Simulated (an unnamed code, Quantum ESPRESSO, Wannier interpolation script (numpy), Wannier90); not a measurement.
# Spin Hall response of ZrOs, part 2 of 2

Aim: the intrinsic spin Hall conductivity of ZrOs and its change with filling.

Quantum ESPRESSO and Wannier90; PBEsol, plane waves, spinors with spin–orbit coupling; Wannier interpolation.

So far. Step 2 (SCF on spinors): The run, held to time reversal, converged; its Fermi energy lies at 19.79 eV on this program's zero.

### 7. Check of the interpolation

Level of this step: PBEsol plane-wave DFT on spinors with spin-orbit coupling, PseudoDojo norm-conserving fully relativistic potentials; Wannier interpolation (Wannier90).

Before any sum the model is held against the path.

Input file w.win:

```
(the same file with)
geninterp = true
```

Run with:

```
> OMP_NUM_THREADS=1 postw90.x w > geninterp.out
```

The program printed:

```text
[excerpt: banners, tables of k-points and intermediate centres left out]
                                    SYSTEM
                                    ------
                              Lattice Vectors (Ang)
                    a_1     3.263000   0.000000   0.000000
                    a_2     0.000000   3.263000   0.000000
                    a_3     0.000000   0.000000   3.263000
                   Unit Cell Volume:      34.74171  (Ang^3)
                        Reciprocal-Space Vectors (Ang^-1)
                    b_1     1.925585   0.000000   0.000000
                    b_2     0.000000   1.925585   0.000000
                    b_3     0.000000   0.000000   1.925585
 *----------------------------------------------------------------------------*
 |   Site       Fractional Coordinate          Cartesian Coordinate (Ang)     |
 +----------------------------------------------------------------------------+
 | zr   1   0.50000   0.50000   0.50000   |    1.63150   1.63150   1.63150    |
 | os   1   0.00000   0.00000   0.00000   |    0.00000   0.00000   0.00000    |
 *----------------------------------------------------------------------------*
 *-------------------------------- POSTW90 -----------------------------------*
 |  Number of Wannier Functions               :                36             |
 |  Number of electrons per state             :                 1             |
 |  Scissor shift applied to conduction bands :             0.000             |
 |  Number of valence bands                   :       not defined             |
 |  Fermi energy (eV)                         :             0.000             |
 |  Output verbosity (1=low, 5=high)          :                 1             |
 |  Timing Level (1=low, 5=high)              :                 1             |
[... cut ...]
 |  Global interpolation k-points defined     :                 F             |
 *----------------------------------------------------------------------------*
 *----------------------------------------------------------------------------*
 *------------------------Generic Band Interpolation--------------------------*
 |  Compute Properties at given k-points      :                 T             |
 |  Calculate band gradients                  :                 F             |
 |  Write data into a single file             :                 T             |
 *----------------------------------------------------------------------------*
 *---------------------------------- K-MESH ----------------------------------*
 +----------------------------------------------------------------------------+
 |                    Distance to Nearest-Neighbour Shells                    |
 |                    ------------------------------------                    |
 |          Shell             Distance (Ang^-1)          Multiplicity         |
 |          -----             -----------------          ------------         |
 +----------------------------------------------------------------------------+
 | The b-vectors are chosen automatically                                     |
 | The following shells are used:                       1                     |
 +----------------------------------------------------------------------------+
 |                        Shell   # Nearest-Neighbours                        |
 |                        -----   --------------------                        |
 |                          1               6                                 |
 +----------------------------------------------------------------------------+
 | Completeness relation is fully satisfied [Eq. (B1), PRB 56, 12847 (1997)]  |
 +----------------------------------------------------------------------------+
 |                  b_k Vectors (Ang^-1) and Weights (Ang^2)                  |
 |                  ----------------------------------------                  |
 |            No.         b_k(x)      b_k(y)      b_k(z)        w_b           |
 |            ---        --------------------------------     --------        |
 +----------------------------------------------------------------------------+
 |                           b_k Directions (Ang^-1)                          |
 |                           -----------------------                          |
 |            No.           x           y           z                         |
 |            ---        --------------------------------                     |
 +----------------------------------------------------------------------------+
 Reading restart information from file w.chk :
 written on   at 20:54:00 ... done
 *---------------------------------------------------------------------------*
 |                      Generic Band Interpolation routines                  |
 *---------------------------------------------------------------------------*
 |                                All done.                                  |
 *---------------------------------------------------------------------------*
 *===========================================================================*
 *===========================================================================*
 All done: postw90 exiting
```

Wannier model against the run's bands. Electronic bands along the path, in eV, zero at the Fermi level; # counts the bands kept:

```tsv
point	#9	#10	#11	#12	#13	#14	#15	#16
Γ	-1.64	-1.64	-1.10	-1.10	2.28	2.28	2.28	2.28
halfway	-1.52	-1.52	-0.92	-0.92	0.80	0.80	2.24	2.24
X	-1.36	-1.36	-1.04	-1.04	-0.42	-0.42	0.91	0.91
halfway	-2.14	-2.14	-0.82	-0.82	0.61	0.61	1.26	1.26
M	0.62	0.62	0.72	0.72	0.91	0.91	1.58	1.58
halfway	-1.99	-1.99	-1.14	-1.14	1.03	1.03	1.65	1.65
Γ	-1.64	-1.64	-1.10	-1.10	2.28	2.28	2.28	2.28
halfway	-2.57	-2.57	-2.45	-2.45	2.11	2.11	2.18	2.18
R	-1.79	-1.79	-1.79	-1.79	0.79	0.79	0.79	0.79
halfway	-2.19	-2.19	-1.17	-1.17	0.89	0.89	1.55	1.55
X	-1.36	-1.36	-1.04	-1.04	-0.42	-0.42	0.91	0.91
```

The same for DFT:

```tsv
point	#9	#10	#11	#12	#13	#14	#15	#16
Γ	-1.64	-1.64	-1.10	-1.10	2.28	2.28	2.28	2.28
X	-1.36	-1.36	-1.04	-1.04	-0.42	-0.42	0.91	0.91
M	0.62	0.62	0.72	0.72	0.91	0.91	1.58	1.58
Γ	-1.64	-1.64	-1.10	-1.10	2.28	2.28	2.28	2.28
R	-1.79	-1.79	-1.79	-1.79	0.79	0.79	0.79	0.79
X	-1.36	-1.36	-1.04	-1.04	-0.42	-0.42	0.91	0.91
```

Numbers from this step:

| Quantity | Value |
| --- | --- |
| miss along the path near the Fermi energy, r.m.s. | 0.0205 eV |
| miss along the path near the Fermi energy, largest | 0.0941 eV |

### 8. Berry-phase sums

Now the model is summed over the zone. Several meshes show the convergence; the finer ones use the symmetry of the state to skip equivalent points.

A script takes Wannier90's subspace and gauge as they are, with no iterations of its own, and reads the exact spin matrices. Pairs of states closer than 0.02 eV are damped in the spin and orbital sums (the key broadening serves the optics alone). Meshes are rounded to multiples of the Wannier mesh, and the results are averaged over the point group, which imposes its zeros and equalities. The key l_leaves_out drops the listed p shells from the orbital operator. 

Input file berry.in:

```
seed = w
model = wannier90
reduce_mesh = true
fermi_energy = 19.78578
temperature = 300
threads = 2
electrons = 12
meshes = 24 24 24  52 52 52  76 76 76
outer_window = 11.71 57.77
frozen_window = 11.71 22.79
l_leaves_out = 2 5  # p shells of the metals
broadening = 0.1
```

Run with:

```
> python berry.py berry.in
```

The program printed:

```text
Wannier interpolation of Berry-phase quantities

 bands 74, functions 36, k-points 64 (4 4 4), neighbours 6
 states in the outer window: 62 to 72; frozen: 16 to 20
 subspace: Omega_I = 34.6348 A^2 [...]; least singular value of the projections 2.82e-02; [...]; share on the trial orbitals 0.9638
 total spread 58.2787 A^2
   n      centre (A)                     spread (A^2)
   1    1.6315    1.6315    1.6315     2.5135
   2    1.6315    1.6315    1.6315     2.5135
   3    1.6315    1.6315    1.6315     2.5533
   4    1.6315    1.6315    1.6315     2.5533
   5    1.6315    1.6315    1.6315     2.5533
   6    1.6315    1.6315    1.6315     2.5533
[...]
sums are averaged over 96 operations of the point group (48 with time reversal)
 Fermi level of the model for 12 electrons at 300 K: 19.8690 eV (+83 meV from the typed one)
 model ready after 4 s

 anomalous Hall conductivity at the Fermi level (S/cm)
   mesh            T = 0: yz          zx          xy    |  T: yz          zx          xy       seconds   points summed
   24   24   24          0.0         0.0         0.0  |         0.0         0.0         0.0      15.6     13824
   52   52   52          0.0         0.0         0.0  |         0.0         0.0         0.0       6.1      5376
   76   76   76          0.0         0.0         0.0  |         0.0         0.0         0.0      15.9     14080
 mesh 24 24 24: spin Hall z:xy x:yz y:zx     125.7     125.7     125.7; orbital    3594.0    3594.0    3594.0; Nernst   0.000   0.000   0.000
 mesh 52 52 52: spin Hall z:xy x:yz y:zx     125.2     125.2     125.2; orbital    3600.4    3600.4    3600.4; Nernst   0.000   0.000   0.000
 mesh 76 76 76: spin Hall z:xy x:yz y:zx     125.3     125.3     125.3; orbital    3597.8    3597.8    3597.8; Nernst   0.000   0.000   0.000
 largest part removed by the averaging on the shifted mesh 24 24 24 (noise of model and mesh): ahc 0, shc 9, ohc 34

 at the Fermi level, T = 300 K: states below 12.000, density of states 0.400 /eV a cell
[...]
plasma energies xx yy zz (eV):    4.772    4.772    4.772
[...]
spin Hall conductivity ((hbar/e) S/cm); rows current, columns field
   x         0.0        0.0        0.0
             0.0        0.0      125.3
             0.0     -125.3        0.0
   y         0.0        0.0     -125.3
             0.0        0.0        0.0
           125.3        0.0        0.0
   z         0.0      125.3        0.0
          -125.3        0.0        0.0
             0.0        0.0        0.0
 orbital (atom-centred) Hall conductivity ((hbar/e) S/cm); rows current, columns field
   x         0.0        0.0        0.0
             0.0        0.0     3597.8
             0.0    -3597.8        0.0
   y         0.0        0.0    -3597.8
             0.0        0.0        0.0
          3597.8        0.0        0.0
   z         0.0     3597.8        0.0
         -3597.8        0.0        0.0
             0.0        0.0        0.0
[...]
done after 42 s
```

It took 42 s on 2 threads; peak memory 0.35 GiB.

Counting electrons on the dense mesh moves the Fermi energy by +83 meV from the typed one; the mesh and smearing of the self-consistent run and the miss of the model all enter. All sums of the script use the moved value.

The model follows the run's bands within 1.5 eV of the Fermi energy to 20 meV r.m.s. and 94 meV at worst, inside the 50 and 400 meV that were set as limits.

On the meshes from coarse to fine the spin Hall component z:xy at 300 K reads 126, 125 and 125 (hbar/e) S/cm. The last step changes it by under 1 %, so at the Fermi energy the sum has settled for this model.

T = 300 K, mesh [76, 76, 76]. The spin Hall conductivity, z:xy = x:yz = y:zx by shift of the Fermi energy, zero at the neutral filling:

```tsv
shift of the Fermi energy (eV)	spin Hall conductivity, z:xy = x:yz = y:zx ((hbar/e) S/cm)
-1.50	516
-1.40	272
-1.35	213
-1.25	135
-1.20	110
-1.10	99.8
-1.00	112
-0.95	126
-0.85	156
-0.75	199
-0.70	211
-0.60	195
-0.55	174
-0.45	141
-0.35	126
-0.30	121
-0.20	117
-0.10	118
-0.05	121
0.00	125
0.05	132
0.10	141
0.20	173
0.30	234
0.35	288
0.45	487
0.55	929
0.60	1119
0.70	1010
0.75	836
0.85	579
0.95	537
1.00	581
1.10	562
1.20	474
1.25	452
1.35	430
1.40	427
1.50	415
```

### 9. Spin Hall conductivity by postw90

postw90 gives one component by its own formula, as a check of size and sign.

Input file w.win:

```
(the same file with)
berry = true
berry_task = shc
shc_method = qiao
berry_kmesh = 12 12 12
shc_alpha = 1
shc_beta = 2
shc_gamma = 3
kubo_adpt_smr = false
kubo_smr_fixed_en_width = 0.1
fermi_energy_min = 18.7858
fermi_energy_max = 20.7858
fermi_energy_step = 0.1
```

Run with:

```
> OMP_NUM_THREADS=1 mpirun -n 2 postw90.x w > shc.out
```

The program printed:

```text
[excerpt: banners, tables of k-points and intermediate centres left out]
                                    SYSTEM
                                    ------
                              Lattice Vectors (Ang)
                    a_1     3.263000   0.000000   0.000000
                    a_2     0.000000   3.263000   0.000000
                    a_3     0.000000   0.000000   3.263000
                   Unit Cell Volume:      34.74171  (Ang^3)
                        Reciprocal-Space Vectors (Ang^-1)
                    b_1     1.925585   0.000000   0.000000
                    b_2     0.000000   1.925585   0.000000
                    b_3     0.000000   0.000000   1.925585
 *----------------------------------------------------------------------------*
 |   Site       Fractional Coordinate          Cartesian Coordinate (Ang)     |
 +----------------------------------------------------------------------------+
 | zr   1   0.50000   0.50000   0.50000   |    1.63150   1.63150   1.63150    |
 | os   1   0.00000   0.00000   0.00000   |    0.00000   0.00000   0.00000    |
 *----------------------------------------------------------------------------*
 *-------------------------------- POSTW90 -----------------------------------*
 |  Number of Wannier Functions               :                36             |
 |  Number of electrons per state             :                 1             |
 |  Scissor shift applied to conduction bands :             0.000             |
 |  Number of valence bands                   :       not defined             |
 |  Fermi energy     :      21 steps from   18.786 to   20.786 eV             |
 |  Output verbosity (1=low, 5=high)          :                 1             |
 |  Timing Level (1=low, 5=high)              :                 1             |
[... cut ...]
 +----------------------------------------------------------------------------+
 | Completeness relation is fully satisfied [Eq. (B1), PRB 56, 12847 (1997)]  |
 +----------------------------------------------------------------------------+
 |                  b_k Vectors (Ang^-1) and Weights (Ang^2)                  |
 |                  ----------------------------------------                  |
 |            No.         b_k(x)      b_k(y)      b_k(z)        w_b           |
 |            ---        --------------------------------     --------        |
 +----------------------------------------------------------------------------+
 |                           b_k Directions (Ang^-1)                          |
 |                           -----------------------                          |
 |            No.           x           y           z                         |
 |            ---        --------------------------------                     |
 +----------------------------------------------------------------------------+
 Reading restart information from file w.chk :
 written on   at 20:54:00 ... done
 Reading overlaps from w.mmn in get_AA_R
 Reading spin matrices from w.spn in get_SS_R : Created
 Reading spin matrices from w.spn in get_SHC_R : Created
 Reading overlaps from w.mmn in get_SHC_R
 Properties calculated in module  b e r r y
   * Spin Hall Conductivity
     Qiao's SHC (Phys.Rev.B 98.214402)
     Fermi energy scan
 Calculation started
   k-points       wall      diff
 Interpolation grid: 12 12 12
 Using fixed smearing
       fixed smearing width    0.100 eV
 Output data files related to Spin Hall conductivity:
   * w-shc-fermiscan.dat
 All done: postw90 exiting
```

T = 0 K, mesh [12, 12, 12]. The spin Hall conductivity, z:xy by shift of the Fermi energy, zero at the Fermi energy typed for the model:

```tsv
shift of the Fermi energy (eV)	spin Hall conductivity, z:xy ((hbar/e) S/cm)
-1.000	81.3
-0.900	105
-0.800	145
-0.700	210
-0.600	225
-0.500	187
-0.400	158
-0.300	133
-0.200	127
-0.100	132
0.000	86.9
0.100	119
0.200	119
0.300	114
0.400	206
0.500	681
0.600	799
0.700	3632
0.800	1320
0.900	500
1.000	365
```

The scan is centred on the Fermi energy typed for the model. At zero temperature and on this coarse mesh it is a rough check: at zero shift it gives 86.9, and the dense sum at 300 K gave 125 for this component, at a Fermi energy moved by +83 meV. The two also damp close pairs of states differently (0.1 and 0.02 eV), which matters where spin–orbit splittings are that small.

### 10. A check by hand

The volume an atom is 17.37 Å³, and its cube root, d = 2.59 Å, serves as a length scale. One conductance quantum over that length gives (e²/h)/d = 3.874×10⁻⁵ S / 2.59×10⁻⁸ cm = 1496 S/cm. The computed 125 (ħ/e) × S/cm is 0.08 of that. For a sample with a resistivity of 50 μΩ cm (σ = 2×10⁴ S/cm, a value assumed for the example) the spin Hall angle, θ = (2e/ħ) σ_s/σ, would be 2 × 125/20000 = 1.2 %; authors who leave out the factor 2 quote half of that.

### 11. Results

```yaml
spin_hall_conductivity_z_xy_spin_current_field_at_300_k: 125 (hbar/e) S/cm
wannier_functions: 36, miss along the path 20 meV r.m.s. near the Fermi energy
```

**Reading.** The spin Hall conductivity z:xy is 125 (hbar/e) S/cm. Within ±1.0 eV this spin Hall component is largest in size, about 1126, with the Fermi energy shifted by 0.65 eV; away from zero shift the mesh wasn't checked. Along the transition series the intrinsic spin Hall conductivity tends to be negative up to about seven s and d electrons an atom and positive beyond, following the sign of L·S. This crystal has 6, and its sign goes against the trend. Only the intrinsic part is computed; wherever there are carriers, scattering adds side-jump and skew parts of either sign.

[Logs and program files are shortened in this print: banners, set-up blocks, solver, clock and traceback lines can be left out without a mark of their own.]

[Logs are printed without paths, hosts, clocks, repeated set-up lines and the standing remarks that a program may print on its own settings, such as how far it seeks lower states.]

[Hosts, paths, dates, database ids (printed as entryN), source tags and the programs' standing remarks are cut or masked in the printed files.]

[Where a cell is said to come from a database of computed structures, the database is the Materials Project.]

[Lattice constants of own cells that a recipe calls measured were typed without a cited source.]

[This study's Quantum ESPRESSO runs used version 7.5.]
